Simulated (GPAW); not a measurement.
# P K-edge XANES of P (R-3m), part 2 of 2

Aim: the near-edge shape at the P K edge of P (R-3m), and what the core hole does to it.

GPAW 26.7.0; X-ray absorption from dipole matrix elements to empty bands, plane-wave PAW LDA.

So far. Step 2 (The field without a hole): The mesh shows no gap, so the system is treated as a metal and the core electron is put at the Fermi level (neutral cell). Step 3 (Spectrum without a core hole, P atom 1): Main maxima below 24 eV (height): 1.4 eV (1.80), 3.2 eV (1.65), 5.4 eV (1.47), 6.7 eV (1.42), 12.8 eV (0.86) and 19.2 eV (0.90). A K edge sees empty p states on the absorber.

This is not the structure that P takes at ambient pressure and room temperature (space group No. 64); it is a model or a phase of other conditions.

## (5) Spectrum with XCH, P atom 1

The holes are 6.0 Å apart. In GPAW the data set carries the hole's charge, so charge=0 means a charged cell and charge=-1 a neutral one. The excited electron is kept in the cell, where it fills the lowest empty states and screens the hole. After the field has converged, empty bands are computed with the density fixed and the dipole matrix elements are summed.

xas.py reads:

```python
import numpy as np
from ase import Atoms
from ase.parallel import parprint, paropen
from gpaw import GPAW, PW, FermiDirac, Mixer, MixerDif, setup_paths
from gpaw.test import gen
setup_paths.insert(0, '.')
gen('P', name='fch1s', xcname='LDA', corehole=(1, 0, 1), write_xml=True)
from gpaw.mpi import world
world.barrier()

atoms = Atoms('P12',
    cell=[[0, 5.97808738, 0],
     [5.17717553, 0.9963479, 3.12968001],
     [5.17717553, -0.9963479, -3.12968001]],
    scaled_positions=[[0.61354012, 0.15937962, 0.84062038],
     [0.61354012, 0.49271296, 0.17395371],
     [0.11354013, 0.32604629, 0.00728704],
     [0.61354012, 0.82604629, 0.50728704],
     [0.11354013, 0.65937962, 0.34062037],
     [0.11354013, 0.99271296, 0.67395371],
     [0.88645988, 0.34062037, 0.65937963],
     [0.88645988, 0.67395371, 0.99271296],
     [0.38645988, 0.50728704, 0.82604629],
     [0.88645988, 0.00728704, 0.32604629],
     [0.38645988, 0.84062037, 0.15937962],
     [0.38645988, 0.17395371, 0.49271296]],
    pbc=True)
atoms.calc = calc = GPAW(legacy_gpaw=True, mode=PW(430, force_complex_dtype=True), xc='LDA', setups={0: 'fch1s'},
    kpts={'size': (3, 4, 4), 'gamma': True}, occupations=FermiDirac(0.1),
    charge=-1, mixer=Mixer(0.1, 5, 50), maxiter=150,
    convergence={'density': 0.0001, 'eigenstates': 1e-6}, txt='scf.txt')
energy = atoms.get_potential_energy() + calc.get_reference_energy()
ef = calc.get_fermi_level()
out = dict(energy=energy, fermi=ef, forces=atoms.get_forces().tolist())
parprint(f'all-electron energy {energy:.4f} eV, Fermi level {ef:.4f} eV')
ev = np.array([[calc.get_eigenvalues(k, s) for k in range(len(calc.get_ibz_k_points()))] for s in range(calc.get_number_of_spins())])
out['homo'], out['lumo'], out['counts'] = ev[ev < ef].max(), ev[ev > ef].min(), sorted(set((ev < ef).sum((0, 2)).tolist()))
out['filled'] = (ev[:, 0] < ef).sum(1).tolist()

from ase.units import Ha
from gpaw.xas import dipole_matrix_elements
nb = int(calc.get_number_of_electrons() / 2) + 118
top, nb = nb, nb + 8 + nb // 12
nscf = calc.fixed_density(kpts={'size': (4, 4, 4), 'gamma': True}, nbands=nb,
    convergence={'bands': top, 'eigenstates': 5e-3}, maxiter=60, txt='nscf.txt')
cell = atoms.cell.array
ops = [cell.T @ U.T @ np.linalg.inv(cell.T) for U in nscf.wfs.kd.symmetry.op_scc]
E = np.arange(-6, 34, 0.1)
fwhm = np.interp(E, [4, 25], [0.9, 3.5])
Y, X, zero, highest = 0, 0, 1e9, 1e9
for spin in range(nscf.get_number_of_spins()):
    wfs = nscf.wfs
    mine = wfs.bd.get_slice()  # this rank's bands
    A = dipole_matrix_elements(wfs.setups[0])
    eps = np.zeros((wfs.kd.nibzkpts, nb))
    d = np.zeros((3, A.shape[1], wfs.kd.nibzkpts, nb), complex)
    for kpt in wfs.kpt_u:
        if kpt.s == spin and 0 in kpt.P_ani:
            eps[kpt.k, mine] = kpt.eps_n * Ha
            d[:, :, kpt.k, mine] = (kpt.weight * wfs.nspins / 2) ** 0.5 * np.inner(A, kpt.P_ani[0])
    world.sum(eps)
    world.sum(d)
    T = np.einsum('amkn,bmkn->abkn', d, d.conj()).real
    T = sum(np.einsum('ai,ijkn,bj->abkn', R, T, R) for R in ops) / len(ops)
    empty = eps > ef
    zero, highest = min(zero, eps[empty].min()), min(highest, eps[:, top - 1].min())
    lines = [(eps, T, empty)] if spin == 0 else lines + [(eps, T, empty)]
for eps, T, empty in lines:
    f = np.einsum('aakn->akn', T).reshape(3, -1)
    x = eps.ravel() - zero
    w = np.interp(x, E, fwhm) / 2.35482
    g = np.exp(-0.5 * ((E[:, None] - x) / w) ** 2) / (w * (2 * np.pi) ** 0.5)
    Y = Y + (f * empty.ravel()) @ g.T
    X = X + (f * ~empty.ravel()) @ g.T
out.update(E=E.round(2).tolist(), xas=Y.tolist(), xes=X.tolist(), zero=zero, valid=highest - zero, nk=len(eps), nb=nb)
for i in range(0, len(E), 10):
    parprint(f'{E[i]:7.2f}', *(f'{v:10.3e}' for v in Y[:, i]))
import json
with paropen('out.json', 'w') as f:
    json.dump(out, f)
```

Started as:

```bash
OMP_NUM_THREADS=1 mpirun -n 4 gpaw python xas.py
```

Numbers of over 12 decimals in the logs are rounded to 6 here.

The log of the run:

```text
Input parameters:
  charge: -1
  convergence: {density: 0.0001,
                eigenstates: 1e-06}
  kpts: {gamma: True,
         size: (3, 4, 4)}
  maxiter: 150
  mixer: {backend: pulay,
          beta: 0.1,
          method: separate,
          nmaxold: 5,
          weight: 50}
  mode: {ecut: 430.0,
         force_complex_dtype: True,
         name: pw}
  occupations: {fixmagmom: False,
                name: fermi-dirac,
                width: 0.1}
  setups: {0: fch1s}

Initialize ...

[... PAW data sets ...]

Reference energy: -109113.708540  # eV

Spin-paired calculation

[... convergence settings ...]
Symmetries present (total): 2
  [... symmetry matrices ...]

48 k-points: 3 x 4 x 4 Monkhorst-Pack grid + [0.000000,1/8,1/8]
17 k-points in the irreducible part of the Brillouin zone
       k-points in crystal coordinates                weights
   0:     0.00000000    0.00000000    0.00000000          1/48
   1:     0.00000000    0.25000000   -0.25000000          2/48
   2:     0.00000000    0.25000000    0.00000000          4/48
   3:     0.00000000    0.25000000    0.25000000          2/48
   4:     0.00000000    0.50000000    0.00000000          2/48
   5:     0.00000000    0.50000000    0.25000000          4/48
   6:     0.00000000    0.50000000    0.50000000          1/48
   7:     0.33333333   -0.25000000    0.25000000          2/48
   8:     0.33333333    0.00000000    0.00000000          2/48
   9:     0.33333333    0.00000000    0.25000000          4/48
          ...
  16:     0.33333333    0.50000000    0.50000000          2/48

Wave functions: Plane wave expansion
  Cutoff energy: 430.000 eV
  Number of coefficients (min, max): 3894, 3944
  Pulay-stress correction: 0.000000 eV/Ang^3 (de/decut=0.000000)
  Using FFTW library
  Wavefunction extrapolation:
    Improved wavefunction reuse through dual PAW basis

Occupation numbers: Fermi-Dirac:
  width: 0.1000  # eV

Eigensolver
   Davidson(niter=2)

Densities:
  Coarse grid: 30*30*30 grid
  Fine grid: 60*60*60 grid
  Total Charge: 0.000000

Density mixing:
  Method: separate
  Backend: pulay
  Linear mixing parameter: 0.1
  old densities: 5
  Width of damping distribution: 1.1
  Damping of long wavelength oscillations: 50

[... Hamiltonian set-up ...]
Number of atoms: 12
Number of atomic orbitals: 48
Number of bands in calculation: 41
Number of valence electrons: 61
Bands to converge: occupied

... initialized

Initializing position-dependent things.

Density initialized from atomic densities
Creating initial wave functions:
  41 bands from LCAO basis set

                 P
             P        P
          P       P        P
       P        P       P
            P        P
                 P

Atomic positions and initial magnetic moments

Positions:
   0 P      5.177176    2.989044   -2.132066    ( 0.0000,  0.0000,  0.0000)
   1 P      3.451450    3.985392    0.997614    ( 0.0000,  0.0000,  0.0000)
   2 P      1.725725    0.996348    0.997614    ( 0.0000,  0.0000,  0.0000)
   3 P      6.902901    3.985392    0.997614    ( 0.0000,  0.0000,  0.0000)
   4 P      5.177175    0.996348    0.997614    ( 0.0000,  0.0000,  0.0000)
   5 P      8.628626    0.996348    0.997614    ( 0.0000,  0.0000,  0.0000)
   6 P      5.177176    4.981740   -0.997614    ( 0.0000,  0.0000,  0.0000)
   7 P      8.628626    4.981740   -0.997614    ( 0.0000,  0.0000,  0.0000)
   8 P      6.902901    1.992696   -0.997614    ( 0.0000,  0.0000,  0.0000)
   9 P      1.725725    4.981740   -0.997614    ( 0.0000,  0.0000,  0.0000)
  10 P      5.177175    2.989044    2.132066    ( 0.0000,  0.0000,  0.0000)
  11 P      3.451450    1.992696   -0.997614    ( 0.0000,  0.0000,  0.0000)

Unit cell:
           periodic     x           y           z      points  spacing
  1. axis:    yes    0.000000    5.978087    0.000000    30     0.1899
  2. axis:    yes    5.177176    0.996348    3.129680    30     0.1786
  3. axis:    yes    5.177176   -0.996348   -3.129680    30     0.1786

  Lengths:   5.978087   6.131130   6.131130
  Angles:   64.782857  99.352407  80.647593

Effective grid spacing dv^(1/3) = 0.1929

iter:   1   -85.818524
iter:   2   -83.354325   -1.33  -0.94
iter:   3   -82.061111   -1.32  -1.05
iter:   4   -82.062947   -2.63  -1.24
iter:   5   -81.964704   -2.60  -1.38
iter:   6   -81.982013   -2.43  -2.00
iter:   7   -81.939331   -3.12  -2.04
iter:   8   -81.940240   -4.49  -2.54
iter:   9   -81.938372c  -4.14  -2.62
iter:  10   -81.938336c  -5.46  -3.08
iter:  11   -81.938370c  -5.37  -3.23
iter:  12   -81.938325c  -5.85  -3.42
iter:  13   -81.938321c  -6.89c -3.73
iter:  14   -81.938311c  -6.68c -3.85
iter:  15   -81.938311c  -7.58c -4.12c

Converged after 15 iterations.

Dipole moment: (-0.000001, 0.053423, 0.125352) |e|*Ang

Energy contributions relative to reference atoms: (reference = -109113.708540)

Kinetic:        +77.918983
Potential:      -72.291342
External:        +0.000000
XC:             -87.152835
Entropy (-ST):   -0.140396
Local:           -0.342920
SIC:             +0.000000
--------------------------
Free energy:    -82.008509
Extrapolated:   -81.938311

Showing only first 2 kpts
 Kpt  Band  Eigenvalues  Occupancy
  0    28      7.95621    1.99969
  0    29      8.02002    1.99942
  0    30      8.35785    1.98321
  0    31      8.68649    1.63075

  1    28      6.72479    2.00000
  1    29      8.29216    1.99126
  1    30      9.55049    0.00156
[...]
Fermi level: 8.83502

No gap
No difference between direct/indirect transitions

Forces in eV/Ang:
  0 P     0.00000   -0.05164   -0.55333
  1 P    -0.00834   -0.00206   -0.28915
  2 P     0.11121    0.06283   -0.51958
  3 P     0.00834   -0.00206   -0.28915
  4 P     0.00000   -0.16813   -0.52570
  5 P    -0.11121    0.06283   -0.51958
  6 P     0.00000    0.67600    0.75915
  7 P    -0.16436    0.10057    0.18771
  8 P     0.61238   -0.31979    0.63469
  9 P     0.16436    0.10057    0.18771
 10 P     0.00000   -0.13977    0.28490
 11 P    -0.61238   -0.31979    0.63469
Scalar-relativistic atomic LDA calculation for P (Phosphorus, Z=15)
Core hole in 1s state (1s occupation: 1.0)
450 radial gridpoints.
|------------------------------------------------|
|------------------------------------------------|
[... the atom generator's iteration count ...]

Energy contributions:
-------------------------
Kinetic:     +261.768075
XC:           -17.966184
Potential:   -505.274962
-------------------------
Total:       -261.473071

state      eigenvalue         ekin         rmax
-----------------------------------------------
1s^1.0 :   -82.316117   109.824186        0.067
2s^2.0 :    -7.841975    17.549438        0.402
2p^6.0 :    -6.203561    17.373857        0.327
3s^2.0 :    -0.984498     2.880452        1.418
3p^3.0 :    -0.625684     2.280322        1.541
-----------------------------------------------
(units: Bohr and Hartree)

Generating PAW setup
Kinetic energy of the core from tauc = 249.749155
Cutoffs:
rc(s)=1.800
rc(p)=1.800
rc(d)=1.800
rc(vbar)=1.620
rc(comp)=1.800
rc(nct)=1.800

Kinetic energy of the core states: 249.166204
Charge: 1.0
Core electrons: 9.0
Valence electrons: 5.0
Pseudo-core charge: 0.082129
Shape function alpha=3.086
Pseudo-electron charge 5.474914
state    eigenvalue         norm
--------------------------------
3s(2) :    -0.984498     1.193424
*s    :     0.015502
3p(3) :    -0.625684     1.001979
*p    :     0.374316
*d    :     0.000000
--------------------------------

Diagonalizing with gridspacing h=0.050

state   all-electron     PAW
-------------------------------
3s:      -0.984498    -0.984928
3p:      -0.625684    -0.626173
*d:                   -0.152187
*f:                   -0.017358
-------------------------------
all-electron energy -109195.6469 eV, Fermi level 8.8350 eV
[...]
31.00  1.855e-06  1.883e-06  2.790e-06
  32.00  2.113e-06  2.145e-06  3.350e-06
  33.00  2.476e-06  2.483e-06  3.866e-06
```

It took 50 s on 4 MPI ranks of AMD EPYC 7R43, shared host; peak memory 0.37 GiB.

The P K spectrum, P atom 1, excited-electron core hole (neutral cell) (energy from the lowest empty level; intensity scaled to a mean of 1 over the first 20 eV; polarised curves are means over the symmetry-equivalent atoms):

| E (eV) | isotropic | ε ⊥ c | ε ∥ c |
| --- | --- | --- | --- |
| -2.00 | 0.00 | 0.00 | 0.00 |
| -1.25 | 0.00 | 0.00 | 0.00 |
| -0.50 | 0.22 | 0.22 | 0.21 |
| 0.25 | 2.12 | 2.28 | 1.79 |
| 1.00 | 2.47 | 2.60 | 2.21 |
| 1.75 | 1.80 | 1.82 | 1.76 |
| 2.50 | 1.63 | 1.79 | 1.30 |
| 3.25 | 1.20 | 1.25 | 1.11 |
| 4.00 | 1.24 | 1.32 | 1.08 |
| 4.75 | 1.24 | 1.23 | 1.27 |
| 5.50 | 1.20 | 1.11 | 1.38 |
| 6.25 | 1.10 | 1.03 | 1.25 |
| 7.00 | 0.88 | 0.86 | 0.92 |
| 7.75 | 0.57 | 0.60 | 0.52 |
| 8.50 | 0.45 | 0.49 | 0.37 |
| 9.25 | 0.48 | 0.52 | 0.40 |
| 10.00 | 0.54 | 0.57 | 0.48 |
| 10.75 | 0.63 | 0.64 | 0.60 |
| 11.50 | 0.74 | 0.74 | 0.74 |
| 12.25 | 0.83 | 0.83 | 0.83 |
| 13.00 | 0.85 | 0.86 | 0.82 |
| 13.75 | 0.81 | 0.82 | 0.78 |
| 14.50 | 0.73 | 0.74 | 0.72 |
| 15.25 | 0.68 | 0.69 | 0.68 |
| 16.00 | 0.70 | 0.71 | 0.69 |
| 16.75 | 0.77 | 0.80 | 0.73 |
| 17.50 | 0.85 | 0.88 | 0.79 |
| 18.25 | 0.88 | 0.91 | 0.83 |
| 19.00 | 0.86 | 0.89 | 0.80 |
| 19.75 | 0.81 | 0.85 | 0.73 |
| 20.50 | 0.75 | 0.80 | 0.66 |
| 21.25 | 0.70 | 0.75 | 0.61 |
| 22.00 | 0.65 | 0.69 | 0.59 |
| 22.75 | 0.62 | 0.63 | 0.59 |
| 23.50 | 0.60 | 0.60 | 0.60 |
| 24.25 | 0.61 | 0.59 | 0.64 |
| 25.00 | 0.62 | 0.59 | 0.67 |
| 25.75 | 0.63 | 0.59 | 0.70 |
| 26.50 | 0.62 | 0.58 | 0.69 |

Main maxima below 24 eV (height): 0.7 eV (2.69), 4.3 eV (1.28), 12.8 eV (0.85) and 18.4 eV (0.88). 

The total-energy difference is 2147.84 eV. One term is added: -15.84 eV, since the hole is spin-paired here and a spin-polarised one costs that much less in the free atom (computed apart). The photon energy is then 2132.00 eV. The functional leaves an error in such absolute values: in the free atom LDA prices this hole 8.5 eV below PBE (computed apart), and PBE is itself good to a few eV.

## (6) What the core hole does

Both curves are counted from their own zero, so only the shift of weight within the empty states shows.

| E (eV) | no hole | XCH |
| --- | --- | --- |
| -2.0 | 0.00 | 0.00 |
| -1.0 | 0.00 | 0.01 |
| 0.0 | 0.40 | 1.34 |
| 1.0 | 1.67 | 2.47 |
| 2.0 | 1.50 | 1.66 |
| 3.0 | 1.63 | 1.35 |
| 4.0 | 1.43 | 1.24 |
| 5.0 | 1.36 | 1.21 |
| 6.0 | 1.39 | 1.16 |
| 7.0 | 1.38 | 0.88 |
| 8.0 | 0.80 | 0.51 |
| 9.0 | 0.55 | 0.46 |
| 10.0 | 0.54 | 0.54 |
| 11.0 | 0.61 | 0.66 |
| 12.0 | 0.79 | 0.81 |
| 13.0 | 0.85 | 0.85 |
| 14.0 | 0.81 | 0.78 |
| 15.0 | 0.74 | 0.69 |
| 16.0 | 0.70 | 0.70 |
| 17.0 | 0.74 | 0.80 |
| 18.0 | 0.84 | 0.88 |
| 19.0 | 0.90 | 0.86 |
| 20.0 | 0.88 | 0.79 |
| 21.0 | 0.82 | 0.72 |
| 22.0 | 0.74 | 0.65 |
| 23.0 | 0.67 | 0.61 |
| 24.0 | 0.63 | 0.60 |
| 25.0 | 0.63 | 0.62 |
| 26.0 | 0.64 | 0.63 |
| 27.0 | 0.64 | 0.61 |

With each curve scaled to its own mean, the area from −2 to 6 eV with the hole is 10.0 against 8.7, and the centre of weight from −1 to 20 eV moves by -0.6 eV (first and strongest maxima below 20 eV: 1.4 eV (1.80), 3.2 eV (1.65) and 5.4 eV (1.47) without the hole, 0.7 eV (2.69), 4.3 eV (1.28) and 18.4 eV (0.88) with it); the shape changes all the same, by 33 % r.m.s.

## (7) Runs not followed above

These runs aren't followed: redraws of a spectrum that repeat one shown, runs with a planted fault or a state judged unsound, or a program's part that gave no sound spectrum.

| program | step | status | elapsed |
| --- | --- | --- | --- |
| GPAW | spectrum with XCH | converged | 50 s |

## (8) Summary of results

```json
{"absorber and edge": "P K, atom 1 of the ground-state input (counted from 1)", "surroundings": "3 P at 2.29 Å (pyramidal, site symmetry 3m)", "highest intensity below 16 eV": "0.7 eV above the zero, height 2.69", "photon energy of the zero, with the added terms": "2132.0 eV (raw 2147.8 eV; LDA puts this hole about 8 eV below PBE, itself good to a few eV)"}
```

What this shows: The P K edge of atom 1, with 3 P at 2.29 Å (pyramidal, site symmetry 3m), has its highest intensity of the first 16 eV at 0.7 eV above the zero, near 2133 eV in photon energy (LDA puts this hole about 8 eV below PBE, itself good to a few eV), 2.7 times the mean level of the first 20 eV (Gaussian full width 0.9 eV up to 4 eV, rising linearly to 3.5 eV at 25 eV). With each curve scaled to its own mean, the area from −2 to 6 eV with the hole is 10.0 against 8.7, and the centre of weight from −1 to 20 eV moves by -0.6 eV (first and strongest maxima below 20 eV: 1.4 eV (1.80), 3.2 eV (1.65) and 5.4 eV (1.47) without the hole, 0.7 eV (2.69), 4.3 eV (1.28) and 18.4 eV (0.88) with it); the shape changes all the same, by 33 % r.m.s. At the P K edge of atom 1 polarisation matters most near 0.6 eV, where the curves differ by 0.7 on this scale. The unit cell's mesh shows no gap over 0.35 eV. That is right for a metallic compound; for a small-gap or correlated insulator it would be the fault of the functional or of the assumed magnetic order, and the hole would be screened too well. The holes are only 6.0 Å apart, so the shape is probably not converged with cell size; no larger cell was run here. The mesh is coarse (0.29 Å⁻¹ between points), so small maxima may be mesh ripples. The structure is a computed Materials Project entry and may be a hypothetical form.

[Banner, clock and machine lines of the logs are left out without a mark of their own.]

[Logs are printed without paths, hosts, clocks, repeated set-up lines and the standing remarks that a program may print on its own settings, such as how far it seeks lower states.]

[Hosts, paths, dates, database ids (printed as entryN), source tags and the programs' standing remarks are cut or masked in the printed files.]

[Lists of maxima count a maximum above −3 eV only where it reaches 4 % of the highest in the window and stands out from its surroundings by 2 % of it (1.5 % where it reaches 55 %); shoulders and weaker maxima are passed over, and of the rest the first, up to two pre-edge ones and the few strongest are named.]
